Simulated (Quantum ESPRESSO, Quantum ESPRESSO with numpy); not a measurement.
# Strain and the band edges of MgS, part 2 of 2

Wanted: volume and shear deformation potentials of MgS, with elastic constants from the same runs. The cell was relaxed beforehand at this level; its volume lies 3.6 % under that of the starting entry.

Quantum ESPRESSO 7.5; DFT LDA, scalar-relativistic, plane waves, GBRV ultrasoft pseudopotentials.

So far. Step 2 (Ground state): At this level the gap is 3.35 eV on the k-mesh of the self-consistent run, which can miss the band edges. Step 3 (Effective masses): The refined gap is 3.349 eV, within a few meV of the value on the ground-state mesh.

## Step 9: Strained cell: along x, +1 %

The input, bands.in:

```
 &control
  verbosity = 'high'
    calculation='bands',
    prefix='x',
    outdir='./tmp',
    pseudo_dir='./pseudo',
 /
 &system
  nbnd = 23
    ibrav=0,
    nat=4,
    ntyp=2,
    ecutwfc=45.0,
    ecutrho=270.0,
    occupations='fixed',
 /
 &electrons
  diago_full_acc = .true.
  diago_thr_init = 1.0d-9
    conv_thr=1.0d-10,
    mixing_beta=0.7,
    electron_maxstep=100,
 /
 ATOMIC_SPECIES
 Mg     24.3050  Mg.upf
 S      32.0600  S.upf
CELL_PARAMETERS angstrom
     4.023905215    0.000000000    0.000000000
    -2.011952608    3.450301127    0.000000000
     0.000000000    0.000000000    6.356290860
ATOMIC_POSITIONS crystal
 Mg     0.667282668   0.334565336   0.495992060
 Mg     0.332717332   0.665434664   0.995992060
 S      0.332466576   0.664933154   0.379006940
 S      0.667533424   0.335066846   0.879006940
K_POINTS crystal
 2
   0.000000000  0.000000000  0.000000000 1
   0.000000000  0.000000000  0.000000000 1
```

Command:

```bash
$ OMP_NUM_THREADS=1 mpirun -n 4 pw.x -nk 4 -in bands.in > bands.out
```

The log of the run:

```text
[banner, memory and clock lines left out]
Program PWSCF v.7.5

     Atomic positions and unit cell read from directory:
     ./tmp/x.save/

     Message from routine setup:
     using ibrav=0 with symmetry is DISCOURAGED, use correct ibrav instead

     Message from routine divide_et_impera:
     suboptimal parallelization: some nodes have no k-points

     G-vector sticks info

     bravais-lattice index     =            0
     lattice parameter (alat)  =       7.6041  a.u.
     unit-cell volume          =     595.5320 (a.u.)^3
     number of atoms/cell      =            4
[...]
ethr =  1.00E-09,  avg # of iterations = 56.0

     End of band structure calculation

          k = 0.0000 0.0000 0.0000 (  2993 PWs)   bands (ev):

   -69.9683 -69.9682 -37.4113 -37.4080 -37.4067 -37.4061 -37.4054 -37.4048
    -8.3279  -7.5225  -0.2341   2.5221   2.5793   2.9750   3.0177   3.1670
     6.4460   7.6513  10.4126  10.5210  11.2865  11.4924  11.5666

          k = 0.0000 0.0000 0.0000 (  2993 PWs)   bands (ev):

   -69.9683 -69.9682 -37.4113 -37.4080 -37.4067 -37.4061 -37.4054 -37.4048
    -8.3279  -7.5225  -0.2341   2.5221   2.5793   2.9750   3.0177   3.1670
     6.4460   7.6513  10.4126  10.5210  11.2865  11.4924  11.5666

     XML data file, pseudopotentials, collected wavefunctions
```

Run time: 2.3 s. Hardware: 4 MPI ranks of Arm Neoverse V1, shared host; peak memory 0.2 GiB; 8.8 s of CPU time.

From the highest filled level of the list; bands 1 to 16 are filled. Levels at the listed points:

| k1 | k2 | k3 | band 14 (eV) | band 15 (eV) | band 16 (eV) | band 17 (eV) | band 18 (eV) | band 19 (eV) |
| --- | --- | --- | --- | --- | --- | --- | --- | --- |
| 0 | 0 | 0 | -0.192 | -0.1494 | 0 | 3.279 | 4.484 | 7.246 |
| 0 | 0 | 0 | -0.192 | -0.1494 | 0 | 3.279 | 4.484 | 7.246 |

## Step 10: Ground state of the strained cell: along x, -1 %

The same strain reversed: the difference of the two runs gives the linear term.

The cell differs from the one that the last finished run ended in (a 4.024 → 3.944 Å, b 3.994 → 3.974 Å, γ 120.2 → 119.8°).

The input, relax.in:

```
 &control
    calculation='relax',
    prefix='x',
    outdir='./tmp',
    pseudo_dir='./pseudo',
    tprnfor=.true.,
    tstress=.true.,
    forc_conv_thr=1.5d-04,
    etot_conv_thr=1.0d-06,
    nstep=40,
 /
 &system
    ibrav=0,
    nat=4,
    ntyp=2,
    ecutwfc=45.0,
    ecutrho=270.0,
    occupations='fixed',
    nbnd=18,
 /
 &electrons
    conv_thr=1.0d-10,
    mixing_beta=0.7,
    electron_maxstep=100,
 /
 &ions
 /
ATOMIC_SPECIES
 Mg     24.3050  Mg.upf
 S      32.0600  S.upf
CELL_PARAMETERS angstrom
     3.944223924    0.000000000    0.000000000
    -1.972111962    3.450301127    0.000000000
     0.000000000    0.000000000    6.356290860
ATOMIC_POSITIONS crystal
 Mg     0.666666667   0.333333333   0.496539184
 Mg     0.333333333   0.666666667   0.996539184
 S      0.333333333   0.666666667   0.378459815
 S      0.666666667   0.333333333   0.878459816
K_POINTS automatic
 6 6 4 0 0 0
```

Command:

```bash
$ OMP_NUM_THREADS=1 mpirun -n 4 pw.x -nk 4 -in relax.in > relax.out
```

The log of the run:

```text
[banner, memory and clock lines left out]
Program PWSCF v.7.5

     Message from routine setup:
     using ibrav=0 with symmetry is DISCOURAGED, use correct ibrav instead

     G-vector sticks info

     bravais-lattice index     =            0
     lattice parameter (alat)  =       7.4535  a.u.
     unit-cell volume          =     583.7393 (a.u.)^3
     number of atoms/cell      =            4
     number of atomic types    =            2
     number of electrons       =        32.00
[...]
bfgs converged in   8 scf cycles and   7 bfgs steps
     (criteria: energy <  1.0E-06 Ry, force <  1.5E-04 Ry/Bohr)

     End of BFGS Geometry Optimization

     Final energy             =    -298.7286582018 Ry

     File ./tmp/x.bfgs deleted, as requested
Begin final coordinates

ATOMIC_POSITIONS (crystal)
[...]
S                0.3342204281        0.6684408572        0.3778894704
S                0.6657795719        0.3315591428        0.8778894714
End final coordinates

     XML data file, charge density, pseudopotentials, collected wavefunctions
[key lines of the parts left out:]
!    total energy              =    -298.72865820 Ry
convergence has been achieved in   5 iterations
```

Run time: 76 s. Hardware: 4 MPI ranks; peak memory 0.2 GiB.

Relaxation path:

| step | energy less that of the first step (eV) | largest force (eV/Å) |
| --- | --- | --- |
| 1 | 0.0000 | 0.0807 |
| 2 | -0.0004 | 0.0610 |
| 3 | -0.0007 | 0.0395 |
| 4 | -0.0010 | 0.0078 |
| 5 | -0.0010 | 0.0044 |
| 6 | -0.0010 | 0.0044 |
| 7 | -0.0010 | 0.0042 |
| 8 | -0.0010 | 0.0038 |

The relaxation ends 0.2 meV an atom lower, with a largest force of 0.0038 eV/Å.

## Step 11: Strained cell: along x, -1 %

bands.in, as its differences from that of step 9:

```diff
@@ -27,10 +27,10 @@
 CELL_PARAMETERS angstrom
-     4.023905215    0.000000000    0.000000000
-    -2.011952608    3.450301127    0.000000000
+     3.944223924    0.000000000    0.000000000
+    -1.972111962    3.450301127    0.000000000
      0.000000000    0.000000000    6.356290860
 ATOMIC_POSITIONS crystal
- Mg     0.667282668   0.334565336   0.495992060
- Mg     0.332717332   0.665434664   0.995992060
- S      0.332466576   0.664933154   0.379006940
- S      0.667533424   0.335066846   0.879006940
+ Mg     0.666042275   0.332084549   0.497109529
+ Mg     0.333957725   0.667915451   0.997109529
+ S      0.334220428   0.668440857   0.377889470
+ S      0.665779572   0.331559143   0.877889471
 K_POINTS crystal
```

Command:

```bash
$ OMP_NUM_THREADS=1 mpirun -n 4 pw.x -nk 4 -in bands.in > bands.out
```

The log of the run:

```text
[banner, memory and clock lines left out]
Program PWSCF v.7.5

     Atomic positions and unit cell read from directory:
     ./tmp/x.save/

     Message from routine setup:
     using ibrav=0 with symmetry is DISCOURAGED, use correct ibrav instead

     Message from routine divide_et_impera:
     suboptimal parallelization: some nodes have no k-points

     G-vector sticks info

     bravais-lattice index     =            0
     lattice parameter (alat)  =       7.4535  a.u.
     unit-cell volume          =     583.7393 (a.u.)^3
     number of atoms/cell      =            4
[...]
ethr =  1.00E-09,  avg # of iterations = 52.0

     End of band structure calculation

          k = 0.0000 0.0000 0.0000 (  2919 PWs)   bands (ev):

   -69.7390 -69.7389 -37.1831 -37.1796 -37.1793 -37.1787 -37.1778 -37.1773
    -8.2280  -7.4063  -0.1537   2.7153   2.7767   3.1594   3.2056   3.2986
     6.7170   7.9417  10.6666  10.7771  11.4049  11.7412  11.8163

          k = 0.0000 0.0000 0.0000 (  2919 PWs)   bands (ev):

   -69.7390 -69.7389 -37.1831 -37.1796 -37.1793 -37.1787 -37.1778 -37.1773
    -8.2280  -7.4063  -0.1537   2.7153   2.7767   3.1594   3.2056   3.2986
     6.7170   7.9417  10.6666  10.7771  11.4049  11.7412  11.8163

     XML data file, pseudopotentials, collected wavefunctions
```

Wall time 2 s (4 MPI ranks); peak memory 0.2 GiB.

From the highest filled level of the list; bands 1 to 16 are filled. Levels at the listed points:

| k1 | k2 | k3 | band 14 (eV) | band 15 (eV) | band 16 (eV) | band 17 (eV) | band 18 (eV) | band 19 (eV) |
| --- | --- | --- | --- | --- | --- | --- | --- | --- |
| 0 | 0 | 0 | -0.1392 | -0.093 | 0 | 3.418 | 4.643 | 7.368 |
| 0 | 0 | 0 | -0.1392 | -0.093 | 0 | 3.418 | 4.643 | 7.368 |

## Step 12: Ground state of the strained cell: along z, +1 %

A stretch along z gives the potentials and stresses for that axis.

The cell differs from the one that the last finished run ended in (a 3.944 → 3.984 Å, b 3.974 → 3.984 Å, c 6.356 → 6.420 Å, γ 119.8 → 120.0°).

relax.in, as its differences from that of step 10:

```diff
@@ -31,5 +31,5 @@
 CELL_PARAMETERS angstrom
-     3.944223924    0.000000000    0.000000000
-    -1.972111962    3.450301127    0.000000000
-     0.000000000    0.000000000    6.356290860
+     3.984064570    0.000000000    0.000000000
+    -1.992032285    3.450301127    0.000000000
+     0.000000000    0.000000000    6.419853769
 ATOMIC_POSITIONS crystal
```

Command:

```bash
$ OMP_NUM_THREADS=1 mpirun -n 4 pw.x -nk 4 -in relax.in > relax.out
```

The log of the run:

```text
[banner, memory and clock lines left out]
Program PWSCF v.7.5

     Message from routine setup:
     using ibrav=0 with symmetry is DISCOURAGED, use correct ibrav instead

     G-vector sticks info

     bravais-lattice index     =            0
     lattice parameter (alat)  =       7.5288  a.u.
     unit-cell volume          =     595.5320 (a.u.)^3
     number of atoms/cell      =            4
     number of atomic types    =            2
     number of electrons       =        32.00
[...]
bfgs converged in   6 scf cycles and   5 bfgs steps
     (criteria: energy <  1.0E-06 Ry, force <  1.5E-04 Ry/Bohr)

     End of BFGS Geometry Optimization

     Final energy             =    -298.7287256227 Ry

     File ./tmp/x.bfgs deleted, as requested
Begin final coordinates

ATOMIC_POSITIONS (crystal)
[...]
S                0.3333333330        0.6666666670        0.3772857304
S                0.6666666670        0.3333333330        0.8772857314
End final coordinates

     XML data file, charge density, pseudopotentials, collected wavefunctions
[key lines of the parts left out:]
!    total energy              =    -298.72872562 Ry
convergence has been achieved in   3 iterations
```

Wall time 42 s (4 MPI ranks); peak memory 0.2 GiB; 2.8 min of CPU time.

The relaxation ends 0.3 meV an atom lower, with a largest force of 4.0e-4 eV/Å.

## Step 13: Strained cell: along z, +1 %

The input, bands.in:

```
 &control
  verbosity = 'high'
    calculation='bands',
    prefix='x',
    outdir='./tmp',
    pseudo_dir='./pseudo',
 /
 &system
  nbnd = 23
    ibrav=0,
    nat=4,
    ntyp=2,
    ecutwfc=45.0,
    ecutrho=270.0,
    occupations='fixed',
 /
 &electrons
  diago_full_acc = .true.
  diago_thr_init = 1.0d-9
    conv_thr=1.0d-10,
    mixing_beta=0.7,
    electron_maxstep=100,
 /
 ATOMIC_SPECIES
 Mg     24.3050  Mg.upf
 S      32.0600  S.upf
CELL_PARAMETERS angstrom
     3.984064570    0.000000000    0.000000000
    -1.992032285    3.450301127    0.000000000
     0.000000000    0.000000000    6.419853769
ATOMIC_POSITIONS crystal
 Mg     0.666666667   0.333333333   0.497713269
 Mg     0.333333333   0.666666667   0.997713269
 S      0.333333333   0.666666667   0.377285730
 S      0.666666667   0.333333333   0.877285731
K_POINTS crystal
 2
   0.000000000  0.000000000  0.000000000 1
   0.000000000  0.000000000  0.000000000 1
```

Command:

```bash
$ OMP_NUM_THREADS=1 mpirun -n 4 pw.x -nk 4 -in bands.in > bands.out
```

The log of the run:

```text
[banner, memory and clock lines left out]
Program PWSCF v.7.5

     Atomic positions and unit cell read from directory:
     ./tmp/x.save/

     Message from routine setup:
     using ibrav=0 with symmetry is DISCOURAGED, use correct ibrav instead

     Message from routine divide_et_impera:
     suboptimal parallelization: some nodes have no k-points

     G-vector sticks info

     bravais-lattice index     =            0
     lattice parameter (alat)  =       7.5288  a.u.
     unit-cell volume          =     595.5320 (a.u.)^3
     number of atoms/cell      =            4
[...]
ethr =  1.00E-09,  avg # of iterations = 53.0

     End of band structure calculation

          k = 0.0000 0.0000 0.0000 (  3001 PWs)   bands (ev):

   -69.9639 -69.9638 -37.4060 -37.4028 -37.4022 -37.4022 -37.4016 -37.4016
    -8.3279  -7.5492  -0.2625   2.6016   2.6016   3.0209   3.0209   3.1041
     6.4413   7.7315  10.5342  10.5342  11.1385  11.5670  11.5670

          k = 0.0000 0.0000 0.0000 (  3001 PWs)   bands (ev):

   -69.9639 -69.9638 -37.4060 -37.4028 -37.4022 -37.4022 -37.4016 -37.4016
    -8.3279  -7.5492  -0.2625   2.6016   2.6016   3.0209   3.0209   3.1041
     6.4413   7.7315  10.5342  10.5342  11.1385  11.5670  11.5670

     XML data file, pseudopotentials, collected wavefunctions
```

Wall time 2.2 s (4 MPI ranks); peak memory 0.2 GiB; 8.6 s of CPU time.

From the highest filled level of the list; bands 1 to 16 are filled. Levels at the listed points:

| k1 | k2 | k3 | band 14 (eV) | band 15 (eV) | band 16 (eV) | band 17 (eV) | band 18 (eV) | band 19 (eV) |
| --- | --- | --- | --- | --- | --- | --- | --- | --- |
| 0 | 0 | 0 | -0.0831 | -0.0831 | 0 | 3.337 | 4.627 | 7.43 |
| 0 | 0 | 0 | -0.0831 | -0.0831 | 0 | 3.337 | 4.627 | 7.43 |

## Step 14: Ground state of the strained cell: along z, -1 %

The opposite sign, so that central differences cancel the even orders.

The cell differs from the one that the last finished run ended in (c 6.420 → 6.293 Å).

relax.in, as its differences from that of step 12:

```diff
@@ -33,3 +33,3 @@
     -1.992032285    3.450301127    0.000000000
-     0.000000000    0.000000000    6.419853769
+     0.000000000    0.000000000    6.292727951
 ATOMIC_POSITIONS crystal
```

Command:

```bash
$ OMP_NUM_THREADS=1 mpirun -n 4 pw.x -nk 4 -in relax.in > relax.out
```

The log of the run:

```text
[banner, memory and clock lines left out]
Program PWSCF v.7.5

     Message from routine setup:
     using ibrav=0 with symmetry is DISCOURAGED, use correct ibrav instead

     G-vector sticks info

     bravais-lattice index     =            0
     lattice parameter (alat)  =       7.5288  a.u.
     unit-cell volume          =     583.7393 (a.u.)^3
     number of atoms/cell      =            4
     number of atomic types    =            2
     number of electrons       =        32.00
[...]
bfgs converged in   6 scf cycles and   5 bfgs steps
     (criteria: energy <  1.0E-06 Ry, force <  1.5E-04 Ry/Bohr)

     End of BFGS Geometry Optimization

     Final energy             =    -298.7286750666 Ry

     File ./tmp/x.bfgs deleted, as requested
Begin final coordinates

ATOMIC_POSITIONS (crystal)
[...]
S                0.3333333330        0.6666666670        0.3797183106
S                0.6666666670        0.3333333330        0.8797183116
End final coordinates

     XML data file, charge density, pseudopotentials, collected wavefunctions
[key lines of the parts left out:]
!    total energy              =    -298.72867507 Ry
convergence has been achieved in   2 iterations
```

Run time: 44 s. Hardware: 4 MPI ranks; peak memory 0.2 GiB; 2.9 min of CPU time.

The relaxation ends 0.4 meV an atom lower, with a largest force of 1.9e-4 eV/Å.

## Step 15: Strained cell: along z, -1 %

bands.in, as its differences from that of step 13:

```diff
@@ -29,8 +29,8 @@
     -1.992032285    3.450301127    0.000000000
-     0.000000000    0.000000000    6.419853769
+     0.000000000    0.000000000    6.292727951
 ATOMIC_POSITIONS crystal
- Mg     0.666666667   0.333333333   0.497713269
- Mg     0.333333333   0.666666667   0.997713269
- S      0.333333333   0.666666667   0.377285730
- S      0.666666667   0.333333333   0.877285731
+ Mg     0.666666667   0.333333333   0.495280688
+ Mg     0.333333333   0.666666667   0.995280688
+ S      0.333333333   0.666666667   0.379718311
+ S      0.666666667   0.333333333   0.879718312
 K_POINTS crystal
```

Command:

```bash
$ OMP_NUM_THREADS=1 mpirun -n 4 pw.x -nk 4 -in bands.in > bands.out
```

The log of the run:

```text
[banner, memory and clock lines left out]
Program PWSCF v.7.5

     Atomic positions and unit cell read from directory:
     ./tmp/x.save/

     Message from routine setup:
     using ibrav=0 with symmetry is DISCOURAGED, use correct ibrav instead

     Message from routine divide_et_impera:
     suboptimal parallelization: some nodes have no k-points

     G-vector sticks info

     bravais-lattice index     =            0
     lattice parameter (alat)  =       7.5288  a.u.
     unit-cell volume          =     583.7393 (a.u.)^3
     number of atoms/cell      =            4
[...]
ethr =  1.00E-09,  avg # of iterations = 46.0

     End of band structure calculation

          k = 0.0000 0.0000 0.0000 (  2941 PWs)   bands (ev):

   -69.7437 -69.7436 -37.1887 -37.1849 -37.1829 -37.1829 -37.1822 -37.1822
    -8.2281  -7.3781  -0.1245   2.6930   2.6930   3.1570   3.1570   3.3648
     6.7218   7.8629  10.6510  10.6510  11.5584  11.7387  11.7387

          k = 0.0000 0.0000 0.0000 (  2941 PWs)   bands (ev):

   -69.7437 -69.7436 -37.1887 -37.1849 -37.1829 -37.1829 -37.1822 -37.1822
    -8.2281  -7.3781  -0.1245   2.6930   2.6930   3.1570   3.1570   3.3648
     6.7218   7.8629  10.6510  10.6510  11.5584  11.7387  11.7387

     XML data file, pseudopotentials, collected wavefunctions
```

Run time: 2.2 s. Hardware: 4 MPI ranks; peak memory 0.2 GiB.

From the highest filled level of the list; bands 1 to 16 are filled. Levels at the listed points:

| k1 | k2 | k3 | band 14 (eV) | band 15 (eV) | band 16 (eV) | band 17 (eV) | band 18 (eV) | band 19 (eV) |
| --- | --- | --- | --- | --- | --- | --- | --- | --- |
| 0 | 0 | 0 | -0.2078 | -0.2078 | 0 | 3.357 | 4.498 | 7.286 |
| 0 | 0 | 0 | -0.2078 | -0.2078 | 0 | 3.357 | 4.498 | 7.286 |

## Step 16: Deformation potentials

Levels of different cells share no zero. Differences between bands need none; single edges are taken against the potential at the nuclei and a deep semicore band.

This step: DFT LDA, scalar-relativistic, plane waves, GBRV ultrasoft pseudopotentials (Quantum ESPRESSO with numpy post-processing).

Numbers from this step:

```
modulus for uniform scaling (Voigt)     : 61.8 GPa
conduction volume potential             : -2.397 eV, from the deepest semicore band
valence volume potential                : 2.6 eV, from the deepest semicore band
longitudinal constants                  : 89.7, 89.7, 81.8 GPa, along x, y and z of the run's Cartesian frame, ions relaxed
effective acoustic potentials           : 2.6, 3.74 eV, electrons and holes, as the scattering model takes them: the volume part, with a shear part where a uniaxial potential or b and d were obtained; below cubic symmetry the r.m.s. over the strain directions that were run, each counted once
bulk modulus                            : 61.5 GPa
volume deformation potential of the gap : -4.997 eV, dE_gap/dlnV
pressure coefficient of the gap         : 74.7 meV/GPa
```

Central differences at +-0.01; hydro per unit volume strain; mean over a degenerate set; potential at the nuclei: smooth potential under a Gaussian of 0.2 Å, mean over atoms; neither reference gives absolute potentials. Deformation, by row:

| strain | band | point | kx (Å⁻¹) | ky (Å⁻¹) | kz (Å⁻¹) | dE/d(strain), from the electrostatic potential at the nuclei (eV) | the same from the deepest semicore band (eV) | lowest branch less the mean (eV) | highest branch less the mean (eV) |
| --- | --- | --- | --- | --- | --- | --- | --- | --- | --- |
| hydro | conduction | Γ | 0 | 0 | 0 | -3.331 | -2.397 | - | - |
| hydro | valence | Γ | 0 | 0 | 0 | 1.667 | 2.6 | - | - |
| xx | conduction | Γ | 0 | 0 | 0 | -3.109 | -2.082 | - | - |
| xx | valence | Γ | 0 | 0 | 0 | 3.859 | 4.885 | - | - |
| zz | conduction | Γ | 0 | 0 | 0 | -3.769 | -3.022 | - | - |
| zz | valence | Γ | 0 | 0 | 0 | -2.775 | -2.028 | - | - |

One per cent more volume, by uniform scaling, moves the gap of 3.35 eV by -50 meV.

## Step 17: What came out

```yaml
modulus_for_uniform_scaling_voigt: 61.8 GPa
conduction_volume_potential: -2.397 eV, from the deepest semicore band
valence_volume_potential: 2.6 eV, from the deepest semicore band
longitudinal_constants: 89.7, 89.7, 81.8 GPa, along x, y and z of the run's Cartesian frame, ions relaxed
effective_acoustic_potentials: 2.6, 3.74 eV, electrons and holes, as the scattering model takes them: the volume part, with a shear part where a uniaxial potential or b and d were obtained; below cubic symmetry the r.m.s. over the strain directions that were run, each counted once
bulk_modulus: 61.5 GPa
volume_deformation_potential_of_the_gap: -4.997 eV, dE_gap/dlnV
pressure_coefficient_of_the_gap: 74.7 meV/GPa
```

The gap changes by -5.00 eV per unit of uniform volume strain, and by 75 meV per GPa of hydrostatic pressure. Uniform shrinking of the cell opens the gap. Pressure strains the axes unevenly, so the pressure coefficient follows from the strain along each axis and is not the volume potential over the bulk modulus. Differences between bands need no reference. Shifts of a single edge depend on the reference, and neither one used here is absolute. Below cubic symmetry pressure strains the axes unequally, so the pressure coefficient is built from the potentials along the axes and differs from −a/B.

[Launcher and loader lines and one remark on files are left out of these logs.]

[Logs are printed without paths, hosts, clocks, repeated set-up lines and the standing remarks that a program may print on its own settings, such as how far it seeks lower states.]

[Hosts, paths, dates, database ids (printed as entryN), source tags and the programs' standing remarks are cut or masked in the printed files.]
